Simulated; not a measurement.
System: AlPO4 (I-4).

```yaml
crystal:
  lattice:
    - [-2.51036, 2.51036, 3.68908]
    - [2.51036, -2.51036, 3.68908]
    - [2.51036, 2.51036, -3.68908]
  atoms:
    - { symbol: Al, position: [0.00000, 0.00000, 0.00000] }
    - { symbol: P, position: [0.75000, 0.25000, 0.50000] }
    - { symbol: O, position: [0.96198, 0.59811, 0.82492] }
    - { symbol: O, position: [0.86295, 0.03802, 0.63613] }
    - { symbol: O, position: [0.77319, 0.13705, 0.17508] }
    - { symbol: O, position: [0.40189, 0.22681, 0.36387] }
```

The cell and positions are those that the Materials Project relaxed with its own functionals (PBE, PBE+U or r2SCAN), kept fixed.

Gaps computed with an electronic-structure code without a self-energy: LDA 5.63 eV.

**Question.** What gap should G0W0 on LDA give (6×6×6 mesh, 736 empty bands, screening to 230 eV, PAW set soft_1 files)?

About 9.04 eV: on its mesh the run moves the gap from 5.63 eV by +3.41 eV. Bands and cutoff are finite, so the gap is not at the basis limit. The miss can reach some tenths of an eV and take either sign; the mesh is an error of its own.

Run times and hardware (LDA, AlPO4, 6 atoms, k-mesh 6×6×6, cutoff 420 eV), all on 1 × NVIDIA H100 80GB HBM3 (shared by up to 6 runs) with 2 threads of AMD EPYC 7R13 (Zen 3), shared host:

| run | empty bands | screening cutoff | frequencies | wall time |
| --- | --- | --- | --- | --- |
| SCF and bands | – | – | – | 10 s |
| G0W0 | 736 | 230 eV | contour deformation | 16 min |

[Paths, hosts, dates, memory and timing lines, banners, echoed tables and standing remarks are left out of the program output.]

[Logs are printed without paths, hosts, clocks, repeated set-up lines and the standing remarks that a program may print on its own settings, such as how far it seeks lower states.]

[Runs of the session that timed out or met a known fault of the program may be left out.]

[Cells called generated may have been cut or substituted from an entry of the Crystallography Open Database or the Materials Project.]

[Hosts, paths, dates, database ids (printed as entryN), source tags and the programs' standing remarks are cut or masked in the printed files.]
